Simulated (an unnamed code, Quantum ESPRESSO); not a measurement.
**Simulated XPS, UPS and emission spectra of MoSi2**

What would valence photoemission of MoSi2 look like, and what sets its shape?

Main program and level: the unnamed code and Quantum ESPRESSO 7.5; DFT, PBE, plane-wave PAW, default files, scalar-relativistic, in the first sound run; inputs show where later runs differ.

The database entry behind the starting cell is an old determination (1927), so it need not match the best structure at ambient conditions.

**1. Set-up**

Symmetry: I4/mmm, No. 139, tetragonal system. The conventional cell has a = 3.200 Å, b = 3.200 Å, c = 7.861 Å, α = 90.00°, β = 90.00°, γ = 90.00°. Mo has 10 Si at 2.62 Å nearest. Nearest to Si lie 5 Si at 2.61 to 2.63 Å and 5 Mo at 2.62 Å. Farther neighbours are not listed.

**2. The base run**

The base run gives the projected DOS, from which the spectra are built. The DOS is taken on a denser mesh than the density.

The input, input.yaml:

```yaml
crystal:
  lattice:
    - [-1.6, 1.6, 3.9305]
    - [1.6, -1.6, 3.9305]
    - [1.6, 1.6, -3.9305]
  atoms:
    - { symbol: Mo, position: [0.0, 0.0, 0.0] }
    - { symbol: Si, position: [0.667, 0.667, 0.0] }
    - { symbol: Si, position: [0.333, 0.333, 0.0] }
kpoints:
  mp_grid: { grid: [16, 16, 16] }
  band_path:
    path:
      - [[0.0, 0.0, 0.0], [0.0, 0.0, 0.5], [0.25, 0.25, 0.25], [0.0, 0.5, 0.0], [0.0, 0.0, 0.0], [0.5, 0.5, -0.5], [0.291427, 0.708573, -0.291427]]
      - [[-0.291427, 0.291427, 0.291427], [0.0, 0.0, 0.0]]
      - [[0.0, 0.0, 0.5], [-0.082854, 0.082854, 0.5]]
      - [[0.5, 0.5, -0.082854], [0.5, 0.5, -0.5]]
    npoints: 10
scf:
  occupations: { method: fermi_dirac, width: 0.05 }
  n_extra_bands: 10
hamiltonian:
  xc: pbe
  pseudopotentials: { kind: paw }
output:
  forces: true
  stress: true
  dos:
    projected: true
    de: 0.05
    e_range: [-36, 12]
    nscf_kmesh: { grid: [28, 28, 28] }
  fatbands: true
  write_density: true
  write_potential: true
  elf: true
  volumetric_format: npy
```

On the command line:

```bash
$ dft run input.yaml --threads 2 --pin off --max-ram 6144MiB --backend cpu --events-out ev --progress --plain --runs-dir out
```

Numbers of over 12 decimals in the logs are rounded to 6 here.

Output:

```text
scf.n_extra_bands = 10 over 11 filled bands (N_el = 22.0): the run solves 21 bands
Engine: dft, aarch64-unknown-linux-gnu
Pseudopotentials: kind: paw
Pseudopotential: Mo, paw, valence charge 14, recommended cutoff 420 eV (normal), Mo.paw
Pseudopotential: Si, paw, valence charge 4, recommended cutoff 420 eV (normal), Si.paw
Functional definition: PBE
  parameter kappa = 0.804
  parameter beta = 0.066725
  exchange = pbe_x(kappa = kappa, mu = beta*pi^2/3)
  correlation = pbe_c(beta = beta)
Crystal: 3 atoms, lattice volume = 40.248 Å³
Basis set: ecut = 420 eV, 769 PW (Γ), exchange–correlation on 64×64×64 points (8 copies of the dense FFT grid, shifted against one another)
Bands: 21, of which v1, the nominal top of the filled ones, is band 11 counted from 1 (10 counted from 0)
Symmetry: 16 space group operations
Space group: I4/mmm (ITA 139), of the structure as read, at distance tolerance 3.4e-5 Å
k-points: 349 of 4096
Non-local potential: Mo, projectors of the file, l = 0: 3, l = 1: 2, l = 2: 2, l = 3: 1
Non-local potential: Si, projectors of the file, l = 0: 2, l = 1: 2, l = 2: 2
PAW form: soft (Blöchl's): semilocal exchange-correlation on the pseudo side does not see the compensation charge
PAW one-centre angular grid: Mo, 590 points (default); XC on 64 Gauss nodes
PAW one-centre angular grid: Si, 110 points (default); XC on 64 Gauss nodes
Initial density: superposition of atomic densities (neutral atoms: chi_scale 0, normalization atom), corrected by the library's trained network
Initial wavefunctions: pseudopotential atomic-orbital guess
Functional: x = pbe(κ = 0.804, μ = 0.219515), c = pbe(β = 0.066725)
SCF iter   1: F=—  HF=-6229.119800 eV  |F-HF|=—  |Δ(HF+E_count)|=         —  Δρ=4.83e-3  dr2=8.70e-3  ethr=1.77e-3  ⟨swp⟩=5.2  Hψ=38801  notcnv=0  defer=8
preconditioner: auto → Kerker (q_TF=auto, 2.467 Å⁻¹)  [metal: Δε(μ)=0.005 eV  Ē_g=11.339 eV  σ=0.050 eV  W_gap=0.03  n_scr=10 (ndim 8)  ℏωp=21.9 eV  f_vac=0.000  D(μ)=0.28/eV (n_scr^D=0)]
SCF iter   2: F=—  HF=-6229.118565 eV  |F-HF|=—  |Δ(HF+E_count)|=   1.23e-3  Δρ=2.69e-3  dr2=3.47e-3  ethr=3.95e-5  ⟨swp⟩=1.0  Hψ=10121  notcnv=0  defer=680
SCF iter   3: F=—  HF=-6229.117874 eV  |F-HF|=—  |Δ(HF+E_count)|=   6.92e-4  Δρ=2.93e-4  dr2=2.85e-5  ethr=1.58e-5  ⟨swp⟩=2.3  Hψ=9691  notcnv=0  defer=680
SCF iter   4: F=—  HF=-6229.117871 eV  |F-HF|=—  |Δ(HF+E_count)|=   2.51e-6  Δρ=6.53e-5  dr2=2.55e-6  ethr=1.30e-7  ⟨swp⟩=2.5  Hψ=10197  notcnv=0  defer=680
iter 5 did not close the SCF: its close was put off for the readings that it lacked (scf_convergence_deferred on its scf_iter line)
SCF iter   5: F=-6229.117871 eV  HF=-6229.117871 eV  |F-HF|=1.61e-9  |Δ(HF+E_count)|=   5.18e-7  Δρ=1.31e-5  dr2=4.35e-8  ethr=1.16e-8  ⟨swp⟩=2.2  Hψ=8120  notcnv=0  defer=680
SCF iter   6: F=-6229.117871 eV  HF=-6229.117871 eV  |F-HF|=1.14e-10  |Δ(HF+E_count)|=   4.06e-9  Δρ=1.68e-6  dr2=6.87e-10  ethr=1.98e-10  ⟨swp⟩=9.6  Hψ=42022  notcnv=0
SCF 1 converged in 6 iterations: F = -6229.117871 eV  dr2 = 6.87e-10
  greatest PAW one-centre occupation: 0.998 electrons in one spin orbital (limit 2), on the Mo atom at site 0 (counted from 0), in its partial waves of l = 0
NSCF: frozen V_eff on 94 k-points
NSCF: frozen V_eff on 1639 k-points
SCF converged after 6 iterations
Free energy (F): -6229.117871 eV
Harris-Foulkes:  -6229.117871 eV  (|F-HF|=1.14e-10)
Internal energy: -6229.115556 eV  (E = F + TS)
E sigma→0 (E₀):  -6229.116713 eV
Entropy (-TS):   -0.002315 eV (-0.772 meV/atom)
Fermi energy:    15.975942 eV
--- Per-component energies (eV) ---
  E_band       = -46.628819
  E_kinetic    = 531.230630
  E_local      = -1147.698634  (includes V_loc(G=0)·N_el)
  E_nonlocal   = 192.662565
  E_hartree    = 427.476641
  E_xc         = -298.470553
  E_vxc        = -328.820665  (∫ρ·V_xc dr)
  E_paw        = -4226.794127  (= ΣΔE_a)
  E_vpaw       = -148.956157  (= ΣTr[D̂ρ^β])
  E_aug_tail   = 0.000041  (compensation charges beyond the density's cutoff)
  E_ewald      = -1707.522119
  E_smearing   = -0.002315  (= −TS)
  E_closure    = -0.000000  (closes the sum)
  Σ components = -6229.117871   (vs F -6229.117871, Δ=0.00e0)
--- Forces (eV/Å), atoms counted from 1 ---
  atom   1  Mo     0.00000000     0.00000000     0.00000000
  atom   2  Si    -0.00000000     0.00000000    -0.28076033
  atom   3  Si     0.00000000    -0.00000000     0.28076033
  max |Σ_I F_I| component: 5.55e-17 eV/Å
--- Stress (GPa, compression-positive) ---
        2.634904       0.000000       0.000000
        0.000000       2.634904       0.000000
        0.000000       0.000000       1.438473
  P = ⅓ Tr σ = 2.2361 GPa (22.361 kbar)
--- Band table (eV; the first three rows and the last of 349) ---
  k-point 0: bands = [... 7 lower, 12.9669, 13.3267, 13.3267, 16.3950, 19.0619, 19.0964, 19.6213, 19.6213, ... 6 higher]
  k-point 1: bands = [... 7 lower, 13.0019, 13.0139, 13.8019, 15.9472, 18.6845, 19.3288, 19.4226, 19.6746, ... 6 higher]
  k-point 2: bands = [... 7 lower, 12.2923, 13.1113, 14.3802, 14.9207, 18.2407, 19.3466, 19.6107, 19.7879, ... 6 higher]
  k-point 348: bands = [... 7 lower, 13.6997, 15.3967, 15.3967, 15.4589, 15.4589, 16.5294, 20.6026, 21.1418, ... 6 higher]
```

It took 33 s on 2 threads of Arm Neoverse V1, shared host; peak memory 0.95 GiB; 66 s of CPU time.

This step gave:

```yaml
free_energy: -6229.1179 eV
energy_at_zero_smearing: -6229.1167 eV
smearing_term_ts: 0.002315 eV
fermi_energy: 15.98 eV
symmetry_operations: 16
pressure: 2.236 GPa
zero_of_energy: Fermi level
share_of_occupied_states_in_no_projected_shell: 0.0104 of the occupied states in the window
dos_at_the_fermi_level: 0.2584 states/eV/cell
```

Electronic bands along the path, in eV, zero at the Fermi level; # counts the bands kept:

| point | #4 | #5 | #6 | #7 | #8 | #9 | #10 | #11 |
| --- | --- | --- | --- | --- | --- | --- | --- | --- |
| Γ | -3.01 | -2.65 | -2.65 | 0.42 | 3.08 | 3.12 | 3.64 | 3.64 |
| halfway | -5.22 | -2.68 | -2.39 | -1.71 | 2.83 | 3.33 | 3.59 | 3.73 |
| X | -5.27 | -4.49 | -3.06 | -1.13 | 2.33 | 2.72 | 3.02 | 3.25 |
| halfway | -5.90 | -3.57 | -2.73 | -1.41 | 1.21 | 2.33 | 3.47 | 3.96 |
| P | -6.25 | -2.78 | -2.05 | -2.05 | 0.23 | 2.33 | 4.00 | 4.00 |
| halfway | -3.75 | -3.16 | -1.89 | -1.81 | 0.39 | 2.18 | 3.32 | 4.00 |
| N | -4.47 | -2.61 | -2.50 | -0.51 | 2.27 | 3.03 | 4.03 | 4.26 |
| halfway | -3.35 | -2.20 | -2.03 | -1.23 | 1.57 | 2.21 | 4.10 | 4.34 |
| Γ | -3.01 | -2.65 | -2.65 | 0.42 | 3.08 | 3.12 | 3.64 | 3.64 |
| halfway | -2.22 | -2.10 | -2.10 | 0.48 | 1.70 | 1.70 | 1.97 | 4.23 |
| M | -2.28 | -0.58 | -0.58 | -0.52 | -0.52 | 0.55 | 4.62 | 5.16 |
| halfway | -2.58 | -1.56 | -1.40 | -0.41 | 0.05 | 1.62 | 4.52 | 5.63 |
| S | -2.78 | -2.41 | -2.32 | -0.42 | 1.51 | 3.08 | 3.56 | 4.52 |
| jump to S0 | -2.78 | -2.41 | -2.32 | -0.42 | 1.51 | 3.08 | 3.56 | 4.52 |
| halfway | -3.43 | -2.34 | -1.85 | -1.66 | 1.70 | 2.20 | 3.89 | 4.65 |
| Γ | -3.01 | -2.65 | -2.65 | 0.42 | 3.08 | 3.12 | 3.64 | 3.64 |
| jump to X | -5.27 | -4.49 | -3.06 | -1.13 | 2.33 | 2.72 | 3.02 | 3.25 |
| halfway | -4.78 | -4.49 | -3.03 | -1.31 | 2.16 | 2.48 | 2.68 | 3.89 |
| R | -4.50 | -3.88 | -2.93 | -1.71 | 1.79 | 1.95 | 2.58 | 4.70 |
| jump to G | -4.50 | -3.88 | -2.93 | -1.71 | 1.79 | 1.95 | 2.58 | 4.70 |
| halfway | -4.46 | -1.74 | -1.68 | -0.76 | 0.03 | 1.50 | 3.61 | 5.86 |
| M | -2.28 | -0.58 | -0.58 | -0.52 | -0.52 | 0.55 | 4.62 | 5.16 |

Of the projections kept (Mo s, Mo d, Si s, Si p, not projected), the largest for each band there; the rest of the weight can lie on other orbitals:

```
point         #4         #5         #6         #7         #8                  #9                 #10                 #11
    Γ  Mo d 0.98  Mo d 0.56  Mo d 0.56  Mo d 0.98  Si p 0.53  not projected 1.00           Si p 0.85           Si p 0.85
    X  Si s 0.85  Si p 0.44  Mo d 0.78  Si p 0.89  Mo d 1.00           Mo d 0.68           Si p 0.77           Mo d 0.60
    P  Si s 0.60  Si p 0.58  Si p 0.58  Si p 0.58  Mo d 0.43           Mo d 1.00  not projected 0.37  not projected 0.37
    N  Si p 0.94  Mo d 0.83  Mo d 0.74  Mo d 0.94  Mo d 0.86           Si p 0.90           Si s 0.44           Si p 0.51
    Γ  Mo d 0.98  Mo d 0.56  Mo d 0.56  Mo d 0.98  Si p 0.53  not projected 1.00           Si p 0.85           Si p 0.85
    M  Mo d 0.74  Mo d 0.91  Mo d 0.91  Si p 0.98  Si p 0.98           Mo d 0.99           Si p 0.67           Si s 0.71
```

The DOS has structure finer than the step of the table below, so its rows give means over 2 eV, whole bins alone (the curve runs from -36.0 to 9.32 eV). Peaks (eV: height): total -34.9: 31.1, -2.2: 4.69; Mo 4d -2.2: 2.66, 2.2: 1.78; Si 3p -34.9: 0.559, -6.1: 0.941, -2.2: 1.72, 7.2: 0.800; Si 3s -9.1: 0.548, -8.6: 0.501, 2.2: 0.468, 3.4: 0.310; Mo 5s -3.7: 0.0847, 3.3: 0.249, 4.1: 0.234, 8.5: 0.178.

* holds the states left over by the projection beside any projected weight of its own. Table of DOS by E, zero at the Fermi level; means over each step; values in states/eV/cell:

```
E (eV)   total    Mo 4d    Si 3p    Si 3s    Mo 5s   Mo 5p*  Mo 4p
   -34    2.59  0.00211   0.0433  0.00700  0.00200        0   2.54
   -32       0        0        0        0        0        0      0
   -30       0        0        0        0        0        0      0
   -28       0        0        0        0        0        0      0
   -26       0        0        0        0        0        0      0
   -24       0        0        0        0        0        0      0
   -22       0        0        0        0        0        0      0
   -20       0        0        0        0        0        0      0
   -18       0        0        0        0        0        0      0
   -16       0        0        0        0        0        0      0
   -14  0.0256   1.4e-4  0.00162   0.0128   0.0109   7.6e-5      0
   -12   0.370   0.0120   0.0906    0.190   0.0709  0.00595      0
   -10   0.672   0.0970    0.206    0.323   0.0334   0.0128      0
    -8   0.750    0.175    0.245    0.299   0.0190   0.0120      0
    -6   0.956    0.244    0.583   0.0824   0.0323   0.0141      0
    -4    1.22    0.527    0.476    0.143   0.0446   0.0294      0
    -2    2.66     1.51    0.944    0.105   0.0181   0.0806      0
     0   0.652    0.455    0.130   0.0444  0.00237   0.0195      0
     2    1.79    0.938    0.462    0.269   0.0321   0.0883      0
     4    1.92    0.520    0.653    0.237    0.184    0.323      0
     6    1.59    0.247    0.711    0.132   0.0835    0.418      0
     8    1.44    0.121    0.601   0.0608    0.105    0.554      0
```

Sums over each group's atoms; a table of it gives point samples, which can step over narrow peaks. Table of DOS of the group by E, zero at the Fermi level; values in states/eV:

```csv
E (eV),Mo1: Mo 4d,Si2: Si 3p,Si2: Si 3s,Mo1: Mo 5s,Mo1: Mo 4p
-35.0,0.0141,0.303,0.0553,0.0139,22.4
-32.5,0,0,0,0,0
-30.0,0,0,0,0,0
-27.5,0,0,0,0,0
-25.0,0,0,0,0,0
-22.5,0,0,0,0,0
-20.0,0,0,0,0,0
-17.5,0,0,0,0,0
-15.0,0,0,0,0,0
-12.5,0.00350,0.0467,0.137,0.0804,0
-10.0,0.0731,0.195,0.283,0.0280,0
-7.5,0.166,0.212,0.213,0.0107,0
-5.0,0.286,0.581,0.121,0.0243,0
-2.5,2.46,1.38,0.150,0.0305,0
0.0,0.176,0.0759,0.00254,3.9e-4,0
2.5,0.844,0.567,0.406,0.0265,0
5.0,0.291,0.718,0.162,0.105,0
7.5,0.122,0.689,0.0685,0.0722,0
```

Simulated valence spectra by photon energy, shown to 13 eV, since a deeper line would dwarf them at some energies; the 100 % can be that line's tail at the edge; this run's widths, added to any smearing of the DOS itself: Gaussian 0.1 eV, Lorentzian 0.05 eV. The intensity by binding energy, zero at the Fermi level; values in % of the maximum within 13 eV:

| binding energy (eV) | 21.2 eV | 60 eV | 900 eV | 1486.7 eV | 5414.7 eV |
| --- | --- | --- | --- | --- | --- |
| -1.0 | 0.199 | 0.194 | 0.203 | 0.206 | 0.224 |
| -0.5 | 0.352 | 0.329 | 0.351 | 0.354 | 0.369 |
| 0.0 | 3.90 | 3.50 | 3.76 | 3.75 | 3.59 |
| 0.5 | 30.6 | 23.7 | 28.5 | 28.5 | 26.8 |
| 1.0 | 28.9 | 24.3 | 27.7 | 27.7 | 27.1 |
| 1.5 | 32.9 | 33.2 | 33.0 | 33.1 | 33.2 |
| 2.0 | 75.6 | 80.0 | 76.5 | 76.4 | 76.2 |
| 2.5 | 92.9 | 91.5 | 92.8 | 93.1 | 94.2 |
| 3.0 | 45.3 | 46.1 | 46.8 | 47.5 | 52.6 |
| 3.5 | 30.5 | 33.3 | 32.7 | 33.5 | 39.8 |
| 4.0 | 20.3 | 25.2 | 23.3 | 24.1 | 31.2 |
| 4.5 | 10.5 | 15.5 | 13.1 | 13.6 | 18.8 |
| 5.0 | 12.4 | 20.3 | 15.6 | 16.0 | 20.8 |
| 5.5 | 11.3 | 20.3 | 14.0 | 14.0 | 16.8 |
| 6.0 | 14.1 | 25.1 | 17.3 | 17.3 | 20.6 |
| 6.5 | 5.93 | 10.1 | 7.91 | 8.29 | 12.2 |
| 7.0 | 6.12 | 9.85 | 8.67 | 9.38 | 14.9 |
| 7.5 | 7.02 | 12.1 | 10.8 | 11.9 | 20.2 |
| 8.0 | 7.82 | 14.7 | 13.0 | 14.5 | 26.3 |
| 8.5 | 8.83 | 19.1 | 16.8 | 19.2 | 37.7 |
| 9.0 | 11.0 | 20.6 | 19.3 | 22.0 | 41.9 |
| 9.5 | 5.11 | 13.1 | 11.3 | 13.1 | 27.6 |
| 10.0 | 3.44 | 10.4 | 8.65 | 10.2 | 22.3 |
| 10.5 | 2.50 | 9.18 | 7.47 | 8.97 | 20.8 |
| 11.0 | 1.77 | 8.40 | 6.79 | 8.31 | 20.5 |
| 11.5 | - | 7.63 | 6.22 | 7.81 | 20.6 |
| 12.0 | - | 5.27 | 4.46 | 5.74 | 16.4 |
| 12.5 | - | 3.58 | 3.22 | 4.25 | 13.1 |

Maxima picked by a test of local sharpness, so broad peaks and shoulders can be missing; peaks within 0.45 eV of a curve's cut are left out. Valence peaks, by row, the first 40 of 41 rows:

| photon energy (eV) | binding energy (eV) | height (% of the maximum within 13 eV) | main shell | its share (%) |
| --- | --- | --- | --- | --- |
| 21.2 | 9.05 | 11.98 | Mo 4d | 92.82 |
| 21.2 | 8.5 | 9.049 | Mo 4d | 90.53 |
| 21.2 | 6.05 | 14.35 | Mo 4d | 92.35 |
| 21.2 | 5.1 | 14.2 | Mo 4d | 93.12 |
| 21.2 | 3.65 | 32.26 | Mo 4d | 97.11 |
| 21.2 | 2.2 | 100 | Mo 4d | 97.92 |
| 21.2 | 0.6 | 34.09 | Mo 4d | 99.59 |
| 60 | 34.85 | 822.7 | Mo 4p | 99.14 |
| 60 | 9.05 | 22.04 | Si 3s | 42.73 |
| 60 | 8.55 | 19.59 | Si 3s | 42.6 |
| 60 | 6.75 | 10.39 | Mo 4d | 42.02 |
| 60 | 6 | 25.39 | Si 3p | 57.09 |
| 60 | 5.15 | 23.73 | Si 3p | 50.15 |
| 60 | 3.65 | 36.29 | Mo 4d | 62.89 |
| 60 | 2.2 | 100 | Mo 4d | 71.34 |
| 60 | 0.6 | 26.49 | Mo 4d | 93.38 |
| 900 | 34.85 | 1749 | Mo 4p | 99.82 |
| 900 | 9.05 | 20.84 | Mo 4d | 49.05 |
| 900 | 8.5 | 17.21 | Si 3s | 46.54 |
| 900 | 6.05 | 17.56 | Mo 4d | 69.33 |
| 900 | 5.1 | 17.71 | Mo 4d | 68.63 |
| 900 | 3.65 | 35.16 | Mo 4d | 81.86 |
| 900 | 2.2 | 100 | Mo 4d | 89.98 |
| 900 | 0.6 | 31.85 | Mo 4d | 97.95 |
| 1487 | 34.85 | 2709 | Mo 4p | 99.88 |
| 1487 | 9.05 | 23.74 | Si 3s | 51.12 |
| 1487 | 8.55 | 19.72 | Si 3s | 54.54 |
| 1487 | 6.05 | 17.55 | Mo 4d | 69.39 |
| 1487 | 5.1 | 18.04 | Mo 4d | 67.39 |
| 1487 | 3.65 | 36.08 | Mo 4d | 79.8 |
| 1487 | 2.2 | 100 | Mo 4d | 90.01 |
| 1487 | 0.6 | 31.88 | Mo 4d | 97.88 |
| 5415 | 34.85 | 8876 | Mo 4p | 99.94 |
| 5415 | 9.05 | 45.17 | Si 3s | 73.06 |
| 5415 | 8.55 | 39.13 | Si 3s | 74.76 |
| 5415 | 6.05 | 20.99 | Mo 4d | 53.71 |
| 5415 | 5.1 | 22.89 | Mo 4d | 49.17 |
| 5415 | 3.7 | 44.19 | Mo 4d | 59.21 |
| 5415 | 2.35 | 98.53 | Mo 4d | 81.5 |
| 5415 | 2.2 | 100 | Mo 4d | 83.32 |

The intensity has structure finer than the step of the table below, so its rows give means over 2 eV, whole bins alone (the curve runs from -36.0 to 1.43 eV). Peaks (eV: height): Mo L-beta2 -2.4: 100.0; Si K-beta -5.8: 58.1, -2.3: 99.7; Si K-beta, E along x -5.8: 57.8, -2.2: 102; Si K-beta, E along y -5.8: 57.8, -2.2: 102; Si K-beta, E along z -5.3: 61.5, -2.4: 102.

Shapes are the site's partial DOS without matrix elements, which overweights lines from ligand s bands. Table of intensity by emission energy less the core level's binding energy, zero at the Fermi level; means over each step; values in % of the unpolarised maximum:

| emission energy less the core level's binding energy (eV) | Mo L-beta2 | Si K-beta | Si K-beta, E along x | Si K-beta, E along y | Si K-beta, E along z | Si L2,3 |
| --- | --- | --- | --- | --- | --- | --- |
| -34 | 0.256 | 2.52 | 2.33 | 2.33 | 2.89 | 1.23 |
| -32 | 0.203 | 0.139 | 0.131 | 0.131 | 0.155 | 0.00293 |
| -30 | 0.223 | 0.0851 | 0.0816 | 0.0816 | 0.0919 | 0.00256 |
| -28 | 0.258 | 0.0805 | 0.0782 | 0.0782 | 0.0853 | 0.00288 |
| -26 | 0.306 | 0.0886 | 0.0865 | 0.0865 | 0.0928 | 0.00350 |
| -24 | 0.370 | 0.105 | 0.103 | 0.103 | 0.109 | 0.00448 |
| -22 | 0.459 | 0.131 | 0.128 | 0.128 | 0.136 | 0.00601 |
| -20 | 0.587 | 0.172 | 0.169 | 0.169 | 0.178 | 0.00863 |
| -18 | 0.782 | 0.242 | 0.239 | 0.239 | 0.249 | 0.0137 |
| -16 | 1.11 | 0.386 | 0.383 | 0.383 | 0.392 | 0.0267 |
| -14 | 1.81 | 1.03 | 1.03 | 1.03 | 1.03 | 2.61 |
| -12 | 3.99 | 7.96 | 8.26 | 8.26 | 7.35 | 36.9 |
| -10 | 10.3 | 17.1 | 18.5 | 18.5 | 14.5 | 62.3 |
| -8 | 17.5 | 21.5 | 17.7 | 17.7 | 29.3 | 58.0 |
| -6 | 26.6 | 44.5 | 42.3 | 42.3 | 48.9 | 16.1 |
| -4 | 56.1 | 44.2 | 44.1 | 44.1 | 44.2 | 27.8 |
| -2 | 87.4 | 69.1 | 69.6 | 69.6 | 67.9 | 20.2 |
| 0 | 34.2 | 8.21 | 8.74 | 8.74 | 7.04 | 0.874 |

Window up to 9.3 eV. Shell moments, by row:

```csv
element,shell,occupied states an atom,centre of occupied part (eV),rms width of occupied part (eV),centre up to the window's top (eV),rms width up to the window's top (eV)
Mo,5s,0.4641,-8.547,4.58,0.5545,7.436
Mo,4p,5.863,-34.89,0.07506,-34.89,0.07506
Mo,5p*,0.3291,-4.039,3.006,5.371,3.791
Mo,4d,5.708,-3.303,2.478,-0.58,3.98
Si,3s,1.169,-8.289,3.907,-3.569,6.774
Si,3p,2.649,-5.4,5.108,-0.1264,6.638
```

Shapes are the site's partial DOS without matrix elements, which overweights lines from ligand s bands. Emission peaks, by row:

```csv
line,energy (eV),height (%)
Mo L-beta2,-2.35,100
Si K-beta,-34.9,10.27
Si K-beta,-8.5,23.33
Si K-beta,-5.8,58.2
Si K-beta,-2.2,100
"Si K-beta, E along x",-34.9,9.43
"Si K-beta, E along x",-5.8,57.93
"Si K-beta, E along x",-2.15,101.7
"Si K-beta, E along y",-34.9,9.43
"Si K-beta, E along y",-5.8,57.93
"Si K-beta, E along y",-2.15,101.7
"Si K-beta, E along z",-34.9,11.96
"Si K-beta, E along z",-8.5,33.99
"Si K-beta, E along z",-5.3,61.54
"Si K-beta, E along z",-2.4,102.1
"Si L2,3",-34.95,12.45
"Si L2,3",-9.05,100
"Si L2,3",-8.55,88.89
"Si L2,3",-5.05,23.78
"Si L2,3",-3.75,36.59
"Si L2,3",-2.9,32.31
"Si L2,3",-2.4,33.55
```

Table of broadened DOS, unweighted empty DOS by E, zero at the Fermi level; read off at these points:

E (eV), broadened DOS, unweighted empty DOS (states/eV/cell) and a bar:
```
    -0.93       0.00 
    -0.62       0.00 
    -0.23       0.04 #
    -0.03       0.15 ##
     0.07       0.23 ###
     0.38       0.53 ######
     0.78       0.79 #########
     1.07       0.97 ############
     1.38       1.31 ################
     1.77       2.04 ########################
     2.08       2.50 ##############################
     2.17       2.51 ##############################
     2.38       2.26 ###########################
     2.77       1.54 ##################
     3.08       1.59 ###################
     3.38       1.96 #######################
     3.77       2.00 ########################
     4.08       2.03 ########################
     4.28       2.06 #########################
     4.47       1.97 ########################
     4.78       1.75 #####################
     5.08       1.62 ###################
     5.47       1.64 ####################
     5.78       1.69 ####################
     6.08       1.60 ###################
     6.47       1.50 ##################
     6.78       1.56 ###################
     7.08       1.62 ###################
     7.47       1.51 ##################
     7.78       1.41 #################
     8.07       1.32 ################
     8.47       1.42 #################
     8.78       1.41 #################
```

[end of part 1 of 7]

[Logs are printed without paths, hosts, clocks, repeated set-up lines and the standing remarks that a program may print on its own settings, such as how far it seeks lower states.]

[Hosts, paths, dates, database ids (printed as entryN), source tags and the programs' standing remarks are cut or masked in the printed files.]

[Maps of the electrostatic potential energy from the unnamed code leave out the sawtooth potential of an applied field or a dipole correction, so their vacuum need not be flat; work functions include it.]

[Peak lists hold at most the 14 tallest peaks of each spectrum; further lines can be left out.]
